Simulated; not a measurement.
# SnF4 (I4/mmm): G0W0 under other settings

A base run on SnF4 (I4/mmm), then changed inputs.

Calculated with an electronic-structure code; G0W0 on PBE, plane waves, PAW.

### Step 1. The structure

The structure is tetragonal, space group I4/mmm (No. 139). The conventional cell has a = 4.050 Å, b = 4.050 Å, c = 7.930 Å, α = 90.00°, β = 90.00°, γ = 90.00°. Nearest to Sn lie 6 F at 1.88 to 2.02 Å. Nearest to F lie 1 Sn at 1.88 Å. Nearest to F lie 2 Sn at 2.02 Å. Farther neighbours and most contacts between anions are not listed.

The cell and positions come from the Crystallography Open Database and are kept as given unless a step says otherwise. The default PAW set here is soft_2. Its files were made with PBE.

### Step 2. The base run: 6×6×6 mesh, 147 empty bands, screening to 100 eV

Now the one-shot GW correction: screening in the RPA, then the self-energy of the levels asked for.

File input.yaml:

```yaml
crystal:
  lattice:
    - [-2.025, 2.025, 3.965]
    - [2.025, -2.025, 3.965]
    - [2.025, 2.025, -3.965]
  atoms:
    - { symbol: Sn, position: [0.0, 0.0, 0.0] }
    - { symbol: F, position: [0.237, 0.237, 0.0] }
    - { symbol: F, position: [0.763, 0.763, 0.0] }
    - { symbol: F, position: [0.5, 0.0, 0.5] }
    - { symbol: F, position: [0.0, 0.5, 0.5] }
kpoints:
  mp_grid: { grid: [6, 6, 6] }
hamiltonian:
  xc: pbe
scf:
  occupations: { method: fixed }
gw:
  n_empty_bands: 147
  ecut_chi: 100.0
  qp_bands: [v2, c2]
  qp_kpoints: band_edges
  screening: { model: contour_deformation }
```

Started as:

```
> dft run input.yaml --threads 3 --pin off --max-ram 64512MiB --backend cuda --events-out ev --progress --plain --runs-dir out --devices 1 --max-vram 24GiB  # rebuilt from the run's record
```

Numbers of over 12 decimals in the logs are rounded to 6 here.

The program printed:

```text
GPUs: using 1 of 1 available (devices: 1).
Engine: dft, x86_64-unknown-linux-gnu
Pseudopotentials: kind: paw
Pseudopotential: Sn, paw, valence charge 14, recommended cutoff 420 eV (normal), Sn.paw
Pseudopotential: F, paw, valence charge 7, recommended cutoff 420 eV (normal), F.paw
Functional definition: PBE
  parameter kappa = 0.804
  parameter beta = 0.066725
  exchange = pbe_x(kappa = kappa, mu = beta*pi^2/3)
  correlation = pbe_c(beta = beta)
device memory: the entry about to start is reckoned to put 1.0 GiB on a device that reports 72.7 GiB free (of which the cap on the GPU budget leaves the run 24.0 GiB)
GPU FFT provider: cuFFT
GPU libraries: cuBLAS 13.8.2, cuFFT 12.4.0, cuSOLVER 12.3.4
Crystal: 5 atoms, lattice volume = 65.036 Å³
Basis set: ecut = 420 eV, 1273 PW (Γ)
Bands: 26, of which v1, the nominal top of the filled ones, is band 21 counted from 1 (20 counted from 0)
Symmetry: 16 space group operations
Space group: I4/mmm (ITA 139), of the structure as read, at distance tolerance 4.0e-5 Å
k-points: 30 of 216
Non-local potential: Sn, projectors of the file, l = 0: 2, l = 1: 2, l = 2: 2, l = 3: 2
Non-local potential: F, projectors of the file, l = 0: 2, l = 1: 2, l = 2: 1
PAW form: soft (Blöchl's): semilocal exchange-correlation on the pseudo side does not see the compensation charge
PAW one-centre angular grid: Sn, 590 points (default); XC on 64 Gauss nodes
PAW one-centre angular grid: F, 110 points (default); XC on 64 Gauss nodes
Initial density: superposition of atomic densities (neutral atoms: chi_scale 0, normalization atom), corrected by the library's trained network
Initial wavefunctions: pseudopotential atomic-orbital guess
GPU buffer pool allocated for 46656 grid points (all kernels)
GPU transforms: local potential and band sums: pruned to the plane-wave sphere, on 36×36×36
Functional: x = pbe(κ = 0.804, μ = 0.219515), c = pbe(β = 0.066725)
SCF iter   1: F=—  HF=-9258.210992 eV  |F-HF|=—  |Δ(HF+E_count)|=         —  Δρ=2.20e-3  dr2=2.94e-3  ethr=1.77e-3  ⟨swp⟩=4.1  Hψ=3355  notcnv=0  defer=85
preconditioner: auto → none  [insulator: Δε(μ)=3.596 eV  Ē_g=20.620 eV  n_scr=14 (ndim 8)  ℏωp=29.8 eV  f_vac=0.107  ε∞_Penn≈3.1]
SCF iter   2: F=—  HF=-9258.212082 eV  |F-HF|=—  |Δ(HF+E_count)|=   1.09e-3  Δρ=2.24e-3  dr2=1.52e-3  ethr=7.01e-6  ⟨swp⟩=3.0  Hψ=1756  notcnv=0  defer=90
SCF iter   3: F=—  HF=-9258.211866 eV  |F-HF|=—  |Δ(HF+E_count)|=   2.17e-4  Δρ=6.85e-4  dr2=1.35e-4  ethr=3.61e-6  ⟨swp⟩=2.0  Hψ=1119  notcnv=0  defer=90
SCF iter   4: F=—  HF=-9258.211969 eV  |F-HF|=—  |Δ(HF+E_count)|=   1.04e-4  Δρ=1.26e-4  dr2=2.92e-6  ethr=3.21e-7  ⟨swp⟩=2.1  Hψ=1139  notcnv=0  defer=83
[...]
NSCF: frozen V_eff on 1 k-points
SCF converged after 6 iterations
Free energy (F): -9258.211976 eV
Harris-Foulkes:  -9258.211976 eV  (|F-HF|=4.33e-8)
Internal energy: -9258.211976 eV  (E = F + TS)
E sigma→0 (E₀):  -9258.211976 eV
Fermi energy:    2.705438 eV
--- Per-component energies (eV) ---
  E_band       = -297.556952
  E_kinetic    = 1015.406200
  E_local      = -3443.600338  (includes V_loc(G=0)·N_el)
  E_nonlocal   = 265.643224
  E_hartree    = 1502.939714
  E_xc         = -696.595998
  E_vxc        = -499.544745  (∫ρ·V_xc dr)
  E_paw        = -4952.771253  (= ΣΔE_a)
  E_vpaw       = -641.340439  (= ΣTr[D̂ρ^β])
  E_aug_tail   = 0.008332  (compensation charges beyond the density's cutoff)
  E_ewald      = -2949.241856
  E_smearing   = -0.000000  (= −TS)
  E_closure    = 0.000000  (closes the sum)
  Σ components = -9258.211976   (vs F -9258.211976, Δ=0.00e0)
--- Band table (eV; the first three rows and the last of 30) ---
  k-point 0: bands = [... 17 lower, 1.5008, 1.5008, 2.4671, 2.4671, 6.2662, 14.5110, 15.5800, 15.5800, ... 1 higher]
  k-point 1: bands = [... 17 lower, 1.7256, 1.7802, 2.0218, 2.4741, 7.0927, 14.5579, 14.5687, 15.7506, ... 1 higher]
  k-point 2: bands = [... 17 lower, 1.5176, 1.9900, 2.3789, 2.4629, 8.9903, 12.6412, 13.6307, 14.7106, ... 1 higher]
  k-point 29: bands = [... 17 lower, 1.6687, 1.6687, 2.5484, 2.5484, 7.4451, 13.2867, 15.4131, 16.0792, ... 1 higher]
--- G₀W₀: contour deformation, 6 samples at zero and on the imaginary axis and 4 off it, 216 q-points, 147 empty bands' worth ---
  eigenvalues of the whole cell's RPA ε∞ on this k-mesh (on a slab, of 1 + 4πα/V) = 2.3786, 2.3842, 2.3842; static W/v taken at q = 0 is 0.419737
  bands read: the sum over 168 bands ends inside a degenerate multiplet in 2 slots, whose members it reads at an even weight; the widest, k=15: bands 168 to 169 (counted from 1) at 1/2 each
  gw.qp_kpoints: band_edges: 30 of 30 stored k-points solved, in 1 pass; an edge of the gap read off the rows below is read off those points alone
    ik  band        ε_KS         Σx   Σc(E_QP)       V_xc       Z   E_QP_lin       E_QP  E_QP is
     0    20      2.4671   -32.1222     6.2535   -24.0309  0.7612     0.5639     0.6293  root
     0    21      2.4671   -32.1222     6.2535   -24.0309  0.7612     0.5639     0.6293  root
     0    22      6.2662   -14.8773    -2.8148   -19.1934  0.8485     7.7806     7.7675  root
     0    23     14.5110    -6.2905    -3.7010   -11.2217  0.8672    15.7522    15.7412  root
     1    20      2.0218   -31.0834     6.1517   -23.0484  0.7590     0.0621     0.1386  root
     1    21      2.4741   -32.1442     6.2581   -24.0468  0.7611     0.5692     0.6348  root
     1    22      7.0927   -15.1625    -2.9637   -19.7718  0.8445     8.7569     8.7383  root
     1    23     14.5579    -9.8347    -4.0275   -15.6424  0.8383    16.3559    16.3381  root
[...]
29    20      2.5484   -32.3274     6.3036   -24.1561  0.7610     0.6122     0.6807  root
    29    21      2.5484   -32.3274     6.3036   -24.1561  0.7610     0.6122     0.6807  root
    29    22      7.4451   -16.8376    -3.0239   -21.7355  0.8360     9.3455     9.3190  root
    29    23     13.2867    -9.1544    -3.5738   -14.2317  0.8500    14.7952    14.7901  root
```

Run time: 24 s. Hardware: 1 × NVIDIA H100 80GB HBM3 (shared by 3 runs) with 3 threads of AMD EPYC 7R13 (Zen 3), shared host; peak memory 1.3 GiB.

Reading the cycles: dr2 is the Hartree energy of the density residual (eV), the measure of convergence; HF is the Harris–Foulkes estimate of the energy, which meets the free energy F at convergence.

Numbers from this step:

```yaml
bands_summed: 168
rpa_eps_infinity_on_this_mesh_eigenvalues: 2.379, 2.384, 2.384
plane_waves_in_the_screening_matrix: 131
q_points_in_the_mesh: 216
g0w0_gap_on_the_mesh: 6.907 eV
k_of_the_valence_top: 0, 0, -0.5
k_of_the_conduction_bottom: 0, 0, 0
starting_gap_on_the_mesh: 3.561 eV
z_at_the_valence_top: 0.7625
z_at_the_conduction_bottom: 0.8485
least_direct_g0w0_gap_on_the_computed_points: 7.138 eV
```

The gap on the mesh goes from 3.56 eV to 6.91 eV, a correction of +3.35 eV. Between the two edge states, bare exchange in place of the xc potential would open the gap by 12.47 eV, and correlation takes back 9.12 eV.

### Step 3. Variant: larger pair-density box

input.yaml, as its differences from that of step 2:

```diff
@@ -12,3 +12,3 @@
 kpoints:
-  mp_grid: { grid: [6, 6, 6] }
+  mp_grid: { grid: [4, 4, 4] }
 hamiltonian:
@@ -19,3 +19,3 @@
   n_empty_bands: 147
-  ecut_chi: 100.0
+  ecut_chi: 100
   qp_bands: [v2, c2]
@@ -23 +23,2 @@
   screening: { model: contour_deformation }
+  ecutfock_ratio: 2
```

The program printed:

```text
GPUs: using 1 of 1 available (devices: 1).
[...]
GPU FFT provider: cuFFT
GPU libraries: cuBLAS 13.8.2, cuFFT 12.4.0, cuSOLVER 12.3.4
Crystal: 5 atoms, lattice volume = 65.036 Å³
Basis set: ecut = 420 eV, 1273 PW (Γ)
Bands: 26, of which v1, the nominal top of the filled ones, is band 21 counted from 1 (20 counted from 0)
Symmetry: 16 space group operations
[...]
k-points: 13 of 64
[...]
GPU buffer pool allocated for 46656 grid points (all kernels)
[...]
SCF iter   1: F=—  HF=-9258.211117 eV  |F-HF|=—  |Δ(HF+E_count)|=         —  Δρ=2.21e-3  dr2=2.94e-3  ethr=1.77e-3  ⟨swp⟩=4.1  Hψ=1452  notcnv=0  defer=35
[...]
SCF iter   6: F=-9258.212170 eV  HF=-9258.212170 eV  |F-HF|=5.01e-8  |Δ(HF+E_count)|=   3.42e-7  Δρ=1.48e-5  dr2=8.47e-8  ethr=2.38e-10  ⟨swp⟩=7.9  Hψ=1287  notcnv=0
SCF 1 converged in 6 iterations: F = -9258.212170 eV  dr2 = 8.47e-8
[...]
NSCF: frozen V_eff on 13 k-points, pencils in batches of 32, up to order 104
[...]
NSCF: frozen V_eff on 13 k-points
G₀W₀ screening: q 1/13
[... further progress lines ...]
[...]
SCF converged after 6 iterations
Free energy (F): -9258.212170 eV
[...]
Internal energy: -9258.212170 eV  (E = F + TS)
E sigma→0 (E₀):  -9258.212170 eV
Fermi energy:    2.705444 eV
[...]
--- Band table (eV; the first three rows and the last of 13) ---
  k-point 0: bands = [... 17 lower, 1.5008, 1.5008, 2.4671, 2.4671, 6.2662, 14.5110, 15.5801, 15.5801, ... 1 higher]
  k-point 1: bands = [... 17 lower, 1.6560, 1.8749, 2.0719, 2.4745, 7.9614, 13.6033, 14.2413, 15.3771, ... 1 higher]
  k-point 2: bands = [... 17 lower, 1.7546, 2.0845, 2.4229, 2.7054, 10.6984, 11.6457, 12.2437, 14.0800, ... 1 higher]
  k-point 12: bands = [... 17 lower, 1.6687, 1.6687, 2.5484, 2.5484, 7.4451, 13.2867, 15.4131, 16.0792, ... 1 higher]
[...]
`?` marks the rows in doubt; gw_qp.tsv's column doubts and the gw_qp event give each row's grounds
[...]
0    20      2.4671   -32.1330     6.2607   -24.0309  0.7612     0.5599     0.6257  root
     0    21      2.4671   -32.1330     6.2607   -24.0309  0.7612     0.5599     0.6257  root
     0    22      6.2662   -14.8455    -2.8397   -19.1933  0.8478     7.7881     7.7743  root
     0    23     14.5110    -6.2852    -3.7075   -11.2218  0.8663    15.7490    15.7400  root
     1    20      2.0719   -31.4861     6.3163   -23.2390  0.7572     0.0581     0.1410  root
     1    21      2.4745   -32.1551     6.2660   -24.0442  0.7609     0.5633     0.6297  root
     1    22      7.9614   -15.0883    -3.2195   -20.0997  0.8402     9.7809     9.7532  root
     1    23     13.6033   -10.1963    -4.2166   -16.2060  0.8335    15.4093    15.3964  root
[...]
2    22     10.6984   -16.1635    -4.1256   -22.5951  0.8088    13.1103    13.0044  root ?
[...]
7    22     10.6984   -16.0981    -4.1465   -22.5517  0.8089    13.1123    13.0055  root ?
[...]
12    20      2.5484   -32.3337     6.3077   -24.1561  0.7609     0.6096     0.6784  root
    12    21      2.5484   -32.3337     6.3077   -24.1561  0.7609     0.6096     0.6784  root
    12    22      7.4451   -16.8247    -3.0348   -21.7355  0.8356     9.3482     9.3211  root
    12    23     13.2867    -9.1507    -3.5831   -14.2317  0.8548    14.8058    14.7845  root
```

The job ended after 17 s (1 × NVIDIA H100 80GB HBM3 (shared by 3 runs) with 3 threads; peak memory 1.1 GiB; 21 s of CPU time).

The G0W0 gap on the mesh is 6.916 eV.

Against the base:

```csv
setting,base,variant
mesh,6×6×6,4×4×4
ecutfock ratio,-,2
```

```csv
quantity,variant,base
starting gap on the mesh,3.561,3.561
G0W0 gap on the mesh,6.916,6.907
least direct G0W0 gap on the computed points,7.149,7.138
Z at the valence top,0.762,0.763
Z at the conduction bottom,0.848,0.849
```

### Step 4. Summary of results

| Quantity | Value |
| --- | --- |
| base | 6.91 eV, 24 s |
| larger pair-density box | 6.92 eV, 17 s |

**Reading.** Larger pair-density box: the gap moves by +0.01 eV. The variant differs from the base in mesh and ecutfock ratio together, so the change can't be laid to one of them. All runs here use a coarse mesh and modest cutoffs; they test settings and are not final values. The many-body steps are scalar-relativistic: spin-orbit coupling is not in them.

[Paths, hosts, dates, memory and timing lines, banners, echoed tables and standing remarks are left out of the program output.]

[Logs are printed without paths, hosts, clocks, repeated set-up lines and the standing remarks that a program may print on its own settings, such as how far it seeks lower states.]

[Runs of the session that timed out or met a known fault of the program may be left out.]

[Cells called generated may have been cut or substituted from an entry of the Crystallography Open Database or the Materials Project.]

[Hosts, paths, dates, database ids (printed as entryN), source tags and the programs' standing remarks are cut or masked in the printed files.]
